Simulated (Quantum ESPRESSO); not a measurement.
# Wannier-interpolated electron–phonon scattering in Pd (Fm-3m), part 3 of 4

How strongly do phonons scatter the electrons of Pd (Fm-3m), and how dense must the meshes be?

Quantum ESPRESSO 7.5; DFT PBE, scalar-relativistic, plane waves, PseudoDojo 0.4.1 norm-conserving pseudopotentials.

So far, log mean phonon energy ħω_log (meV): step 8 (coupling and Tc: fine k 20×20×20, q 10×10×10, width 0.15 …) 12.8.

In doubt: a PseudoDojo file used here is known to give poor structures and forces, which bears on pressures, cells, forces and phonons.

## (9) Resistivity: fine k 24×24×24, q 12×12×12, adaptive width, window 0.32 eV

The Boltzmann equation is solved by iteration on a fine mesh; only states within the window around the Fermi level enter.

The input, bte-1.in:

```
--
&inputepw
   prefix = 'x'
   outdir = './tmp'
   dvscf_dir = './save'
   elph = .true.
   etf_mem = 1
   nbndsub = 9
   bands_skipped = 'exclude_bands = 1-4'
   use_ws = .true.
   vme = 'wannier'
   asr_typ = 'crystal'
   nk1 = 8
   nk2 = 8
   nk3 = 8
   nq1 = 4
   nq2 = 4
   nq3 = 4
   amass(1) = 106.42
   epwwrite = .false.
   epwread = .true.
   wannierize = .false.
   nkf1 = 24
   nkf2 = 24
   nkf3 = 24
   nqf1 = 12
   nqf2 = 12
   nqf3 = 12
   mp_mesh_k = .true.
   scattering = .true.
   iterative_bte = .true.
   epmatkqread = .false.
   assume_metal = .true.
   int_mob = .false.
   carrier = .false.
   ngaussw = -99
   mob_maxiter = 200
   broyden_beta = 0.7
   fsthick = 0.32
   degaussw = 0.0
   nstemp = 6
   temps = 150 200 273 300 400 500
   restart = .false.
   selecqread = .false.
/
```

Launch:

```console
OMP_NUM_THREADS=1 mpirun -n 8 epw.x -nk 8 -in bte-1.in > bte-1.out
```

What it wrote:

```text
[the first part of the log is left out]
     =============================================================================================
     Start solving iterative Boltzmann Transport Equation
     =============================================================================================
     Iteration number:         1
     =============================================================================================
       Temp     Fermi        DOS        Population SR                 Conductivity
        [K]      [eV]    [states/Ry] [carriers per cell]               [Ohm.cm]^-1
     =============================================================================================
      150.000  18.9411   0.13817E+02   0.31086E-14    0.120700E+06   -0.124208E-13    0.136635E-12
                                      -0.78271E-14   -0.993667E-13    0.120700E+06    0.147890E-11
                                       0.79935E-14    0.993637E-13    0.759206E-12    0.120700E+06
      200.000  18.9435   0.19834E+01  -0.15543E-14    0.953117E+05    0.124208E-13   -0.173892E-12
                                      -0.12009E-14    0.248417E-13    0.953117E+05   -0.932000E-12
                                      -0.17757E-14   -0.136629E-12   -0.506145E-12    0.953117E+05
      273.000  18.9466   0.50890E+01   0.44409E-15    0.716185E+05   -0.993667E-13   -0.248417E-13
                                      -0.34027E-14   -0.267048E-12    0.716185E+05    0.347153E-12
                                      -0.33311E-14    0.111788E-12    0.497031E-13    0.716185E+05
      300.000  18.9477   0.10790E+02  -0.22204E-15    0.655573E+05   -0.403556E-13   -0.124087E-13
                                      -0.32630E-14    0.000000E+00    0.655573E+05   -0.102511E-11
                                      -0.22233E-14    0.248417E-13   -0.113649E-11    0.655573E+05
      400.000  18.9515   0.89874E+01   0.44409E-15    0.506728E+05   -0.776303E-13   -0.372625E-13
                                       0.17347E-15   -0.248417E-13    0.506728E+05    0.248417E-12
                                      -0.41071E-14   -0.434729E-13    0.133498E-16    0.506728E+05
      500.000  18.9551   0.51158E+01  -0.13878E-15    0.428984E+05   -0.100895E-12    0.574221E-13
                                       0.20088E-14    0.000000E+00    0.428984E+05   -0.616675E-12
                                       0.44534E-15   -0.242595E-16   -0.532625E-12    0.428984E+05
                                                      0.120700E+06    Max error
     [...]
     Iteration number:        23
     =============================================================================================
       Temp     Fermi        DOS        Population SR                 Conductivity
        [K]      [eV]    [states/Ry] [carriers per cell]               [Ohm.cm]^-1
     =============================================================================================
      150.000  18.9411   0.13817E+02   0.16263E-18    0.122420E+06   -0.111788E-12   -0.124178E-13
                                       0.10034E-13   -0.993667E-13    0.122420E+06   -0.111788E-11
                                      -0.79936E-14   -0.496894E-13   -0.624143E-12    0.122420E+06
      200.000  18.9435   0.19834E+01   0.22204E-15    0.966220E+05    0.111788E-12    0.124208E-12
                                       0.10200E-14    0.000000E+00    0.966220E+05    0.607105E-12
                                       0.39973E-14    0.186313E-12    0.211122E-12    0.966220E+05
      273.000  18.9466   0.50890E+01   0.00000E+00    0.725750E+05   -0.993789E-13    0.248538E-13
                                      -0.11623E-15    0.620800E-13    0.725750E+05   -0.748647E-13
                                      -0.75480E-14    0.248659E-13   -0.423064E-12    0.725750E+05
      300.000  18.9477   0.10790E+02   0.00000E+00    0.664256E+05    0.310521E-14   -0.248417E-13
                                      -0.29308E-14   -0.527886E-13    0.664256E+05   -0.441522E-13
                                       0.45513E-14   -0.117998E-12    0.242184E-12    0.664256E+05
      400.000  18.9515   0.89874E+01  -0.33307E-15    0.513489E+05    0.124451E-13    0.186313E-13
                                      -0.62450E-15    0.496834E-13    0.513489E+05   -0.596006E-12
                                       0.11807E-15   -0.372625E-13   -0.683170E-12    0.513489E+05
      500.000  18.9551   0.51158E+01   0.11102E-15    0.434636E+05    0.485189E-16    0.124694E-13
                                       0.17555E-14   -0.311249E-13    0.434636E+05   -0.240557E-12
                                      -0.16577E-14    0.356614E-13   -0.110327E-13    0.434636E+05
                                                      0.603686E-06    Max error
```

The job ended after 1.9 min (8 MPI ranks of Arm Neoverse V2, shared host).

This step gave:

- iterations: 23
- resistivity at 300 K: 15.05 μΩ cm

Resistivity, by row:

```tsv
T (K)	rho_xx (μΩ cm)	rho_yy	rho_zz	relaxation-time approximation, mean of the axes (μΩ cm)
150	8.169	8.169	8.169	7.939
200	10.35	10.35	10.35	10.14
273	13.78	13.78	13.78	13.61
300	15.05	15.05	15.05	14.89
400	19.47	19.47	19.47	19.32
500	23.01	23.01	23.01	22.9
```

ρ(300 K) = 15.1 μΩ cm; the relaxation-time start gave 14.9. One mesh does not show convergence. The largest adaptive width printed is 0.74 eV, against a window of 0.32 eV outside which no state is counted.

## (10) Resistivity, input with a fault, fine q mesh 16×16×16, fine mesh 16×16×16

Another input is tried.

bad.in, as its differences from bte-1.in of step 9:

```diff
@@ -22,8 +22,8 @@
    wannierize = .false.
-   nkf1 = 24
-   nkf2 = 24
-   nkf3 = 24
-   nqf1 = 12
-   nqf2 = 12
-   nqf3 = 12
+   nkf1 = 16
+   nkf2 = 16
+   nkf3 = 16
+   nqf1 = 16
+   nqf2 = 16
+   nqf3 = 16
    mp_mesh_k = .true.
@@ -38,3 +38,3 @@
    broyden_beta = 0.7
-   fsthick = 0.32
+   fsthick = 0.05
    degaussw = 0.0
```

Launch:

```console
OMP_NUM_THREADS=1 mpirun -n 8 epw.x -nk 8 -in bad.in > bad.out
```

What it wrote:

```text
[the first part of the log is left out]
     =============================================================================================
     Start solving iterative Boltzmann Transport Equation
     =============================================================================================
     Iteration number:         1
     =============================================================================================
       Temp     Fermi        DOS        Population SR                 Conductivity
        [K]      [eV]    [states/Ry] [carriers per cell]               [Ohm.cm]^-1
     =============================================================================================
      150.000  18.9541   0.98992E+00   0.00000E+00    0.730172E+05   -0.198733E-12   -0.149050E-12
                                       0.88818E-14    0.149050E-12    0.730172E+05   -0.496834E-12
                                       0.14211E-13   -0.496834E-13    0.298100E-12    0.730172E+05
      200.000  18.9550   0.85355E+00   0.00000E+00    0.517458E+05   -0.248417E-13   -0.248417E-13
                                       0.53291E-14    0.496834E-13    0.517458E+05   -0.397467E-12
                                       0.15099E-13   -0.248417E-13   -0.198733E-12    0.517458E+05
      273.000  18.9569   0.36592E+01  -0.88818E-15    0.336550E+05   -0.248417E-13    0.745251E-13
                                       0.26645E-14   -0.496834E-13    0.336550E+05   -0.198733E-12
                                       0.35527E-14    0.248417E-13    0.000000E+00    0.336550E+05
      300.000  18.9578   0.80089E+01   0.00000E+00    0.291547E+05   -0.124208E-13    0.000000E+00
                                      -0.88818E-15   -0.248417E-13    0.291547E+05   -0.173892E-12
                                       0.17764E-14    0.111788E-12    0.173892E-12    0.291547E+05
      400.000  18.9612   0.38289E+02   0.00000E+00    0.182006E+05    0.124208E-13    0.124208E-13
                                      -0.44409E-14   -0.372625E-13    0.182006E+05   -0.124208E-13
                                       0.44409E-15   -0.248417E-13   -0.161471E-12    0.182006E+05
      500.000  18.9647   0.22901E+02  -0.44409E-15    0.123046E+05    0.186313E-13   -0.248417E-13
                                       0.22204E-14    0.310521E-13    0.123046E+05   -0.496834E-13
                                       0.66613E-15   -0.248417E-13    0.496834E-13    0.123046E+05
                                                      0.730172E+05    Max error
     [...]
     Iteration number:        22
     =============================================================================================
       Temp     Fermi        DOS        Population SR                 Conductivity
        [K]      [eV]    [states/Ry] [carriers per cell]               [Ohm.cm]^-1
     =============================================================================================
      150.000  18.9541   0.98992E+00   0.00000E+00    0.741975E+05    0.000000E+00    0.000000E+00
                                       0.10658E-13    0.000000E+00    0.741975E+05   -0.397467E-12
                                       0.17764E-14   -0.496834E-13   -0.993667E-13    0.741975E+05
      200.000  18.9550   0.85355E+00   0.00000E+00    0.525893E+05    0.000000E+00    0.000000E+00
                                      -0.88818E-14    0.496834E-13    0.525893E+05   -0.298100E-12
                                      -0.62172E-14    0.000000E+00   -0.298100E-12    0.525893E+05
      273.000  18.9569   0.36592E+01   0.00000E+00    0.342086E+05    0.496834E-13   -0.496834E-13
                                      -0.18387E-32    0.000000E+00    0.342086E+05    0.000000E+00
                                      -0.17764E-14    0.000000E+00    0.993667E-13    0.342086E+05
      300.000  18.9578   0.80089E+01  -0.88818E-15    0.296357E+05   -0.745251E-13    0.248417E-13
                                      -0.88818E-15    0.124208E-13    0.296357E+05    0.191373E-46
                                      -0.84377E-14   -0.124208E-13    0.993667E-13    0.296357E+05
      400.000  18.9612   0.38289E+02   0.00000E+00    0.185035E+05    0.186313E-13   -0.621042E-14
                                       0.88818E-15   -0.621042E-14    0.185035E+05    0.111788E-12
                                      -0.22204E-15    0.621042E-14   -0.124208E-12    0.185035E+05
      500.000  18.9647   0.22901E+02   0.00000E+00    0.125118E+05    0.000000E+00    0.248417E-13
                                      -0.44409E-15    0.248417E-13    0.125118E+05   -0.496834E-13
                                      -0.44409E-15    0.000000E+00   -0.993667E-13    0.125118E+05
                                                      0.659405E-06    Max error
```

Wall time 1.9 min (8 MPI ranks); 15 min of CPU time.

This step gave:

* iterations: 22
* resistivity at 300 K: 33.74 μΩ cm

Resistivity, by row:

```tsv
T (K)	rho_xx (μΩ cm)	rho_yy	rho_zz	relaxation-time approximation, mean of the axes (μΩ cm)
150	13.48	13.48	13.48	12.89
200	19.02	19.02	19.02	18.12
273	29.23	29.23	29.23	27.75
300	33.74	33.74	33.74	32
400	54.04	54.04	54.04	51.11
500	79.92	79.92	79.92	75.46
```

This input has a window narrower than the thermal spread, and its ρ(300 K) = 33.7 μΩ cm is no result.

## (11) Coupling and Tc: fine k 32×32×32, q 16×16×16, width 0.1 eV, window 0.41 eV

The sum is repeated with other meshes, delta width and window to test it.

The input, a2f-2.in:

```
--
&inputepw
   prefix = 'x'
   outdir = './tmp'
   dvscf_dir = './save'
   elph = .true.
   etf_mem = 1
   nbndsub = 9
   bands_skipped = 'exclude_bands = 1-4'
   use_ws = .true.
   vme = 'wannier'
   asr_typ = 'crystal'
   nk1 = 8
   nk2 = 8
   nk3 = 8
   nq1 = 4
   nq2 = 4
   nq3 = 4
   amass(1) = 106.42
   epwwrite = .false.
   epwread = .true.
   wannierize = .false.
   nkf1 = 32
   nkf2 = 32
   nkf3 = 32
   nqf1 = 16
   nqf2 = 16
   nqf3 = 16
   mp_mesh_k = .true.
   ephwrite = .true.
   eliashberg = .true.
   liso = .true.
   limag = .true.
   tc_linear = .true.
   tc_linear_solver = 'lapack'
   fsthick = 0.41
   degaussw = 0.1
   degaussq = 0.5
   nqstep = 500
   muc = 0.13
   wscut = 0.3
   nsiter = 500
   nstemp = 7
   temps = 0.5 1.0 2.0 4.0 8.0 16.0 32.0
/
```

Launch:

```console
OMP_NUM_THREADS=1 mpirun -n 8 epw.x -nk 8 -in a2f-2.in > a2f-2.out
```

What it wrote:

```text
[the first part of the log is left out]
            Electron smearing (eV) =    0.100000000000000D+00
                 Fermi window (eV) =    0.410000000000000D+00
     Finish writing .ephmat files
     ===================================================================
     Memory usage:  VmHWM =        48Mb
                   VmPeak =       525Mb
     ===================================================================
     Finish writing dos file x.dos
     Finish writing phdos files x.phdos and x.phdos_proj
     ===================================================================
     Solve isotropic Eliashberg equations
     ===================================================================
     Finish reading freq file
                  Fermi level (eV) =     1.8941953669E+01
     DOS(states/spin/eV/Unit Cell) =     1.3185264714E+00
            Electron smearing (eV) =     1.0000000000E-01
                 Fermi window (eV) =     4.1000000000E-01
     Nr irreducible k-points within the Fermi shell =       584 out of       897
           3 bands within the Fermi window
     Finish reading egnv file
     Max nr of q-points =      2806
     Finish reading ikmap files
     Start reading .ephmat files
     Finish reading .ephmat files
     a2f file is not found to estimate initial gap: calculating a2f files
     Finish reading a2f file
     Electron-phonon coupling strength =    0.3981786
     Estimated Tc using McMillan expression =   0.2450 K for muc =   0.1300
     Estimated Tc using Allen-Dynes modified McMillan expression =   0.2484 K
     Estimated Tc using SISSO machine learning model =   0.2604 K
     Estimated w_log =  11.9856 meV
     Estimated BCS superconducting gap using McMillan Tc =   0.0372 meV
     WARNING WARNING WARNING
     The code may crash since tempsmin =    0.500 K is larger than McMillan Tc =     0.245 K
     Start: Solving (isotropic) linearized Eliashberg equation with solver = lapack
     For the first Temp.    0.50  K
       Total number of frequency points nsiw(     1) =   1108
       Cutoff frequency wscut =     0.3001
     Superconducting transition temp. Tc is the one which has Max. eigenvalue close to 1
      -----------------------------------------------------------------
             Temp.       Max.         nsiw     wscut    Nr. of iters
             (K)       eigenvalue    (itemp)   (eV)      to Converge
      -----------------------------------------------------------------
             0.50      1.0468227     1108      0.3001        1
             1.00      0.8672774      554      0.3002        1
             2.00      0.6900117      277      0.3005        1
             4.00      0.5164128      139      0.3021        1
             8.00      0.3483586       69      0.3010        1
            16.00      0.1946678       35      0.3075        1
            32.00      0.0752295       17      0.3032        1
      -----------------------------------------------------------------
     Finish: Solving (isotropic) linearized Eliashberg equation
```

Elapsed: 8.2 min, on 8 MPI ranks; 66 min of CPU time.

Numbers from this step:

| Quantity | Value |
| --- | --- |
| coupling constant λ | 0.3982 |
| log mean phonon energy ħω_log | 11.99 meV |
| density of states at the Fermi level | 1.319 states/eV a spin and cell |

The a2F by phonon energy; read off at these points:

phonon energy (meV), a2F and a bar:
```
      1.0      0.000 
      2.0      0.007 #
      3.0      0.005 #
      4.0      0.023 ###
      5.0      0.030 ###
      6.0      0.047 #####
      7.0      0.053 ######
      8.0      0.081 #########
      9.0      0.095 ###########
     10.0      0.108 ############
     11.0      0.125 ##############
     12.0      0.161 ##################
     13.0      0.231 ##########################
     14.0      0.252 #############################
     14.5      0.264 ##############################
     15.0      0.242 ############################
     16.0      0.227 ##########################
     17.0      0.174 ####################
     18.0      0.122 ##############
     19.0      0.138 ################
     20.0      0.087 ##########
     21.0      0.064 #######
     22.0      0.041 #####
     23.0      0.082 #########
     24.0      0.123 ##############
     25.0      0.089 ##########
     26.0      0.036 ####
     27.0      0.007 #
     28.0      0.000 
     29.0      0.000
```

Tc lies where the eigenvalue is 1; mu* = 0.13. Eigenvalue against temperature:

```tsv
T (K)	largest eigenvalue of the linearised gap equation
0.5	1.047
1	0.8673
2	0.69
4	0.5164
8	0.3484
16	0.1947
32	0.07523
```

λ = 0.398 and ħω_log = 12.0 meV, against 0.424 and 12.8 with fine k 20×20×20, q 10×10×10, width 0.15 eV (-6 % in λ). The eigenvalue passes 1 near 0.60 K.

(Part 3 of 4 ends here.)

[The logs of pw.x and epw.x are selected lines.]

[Logs are printed without paths, hosts, clocks, repeated set-up lines and the standing remarks that a program may print on its own settings, such as how far it seeks lower states.]

[Hosts, paths, dates, database ids (printed as entryN), source tags and the programs' standing remarks are cut or masked in the printed files.]
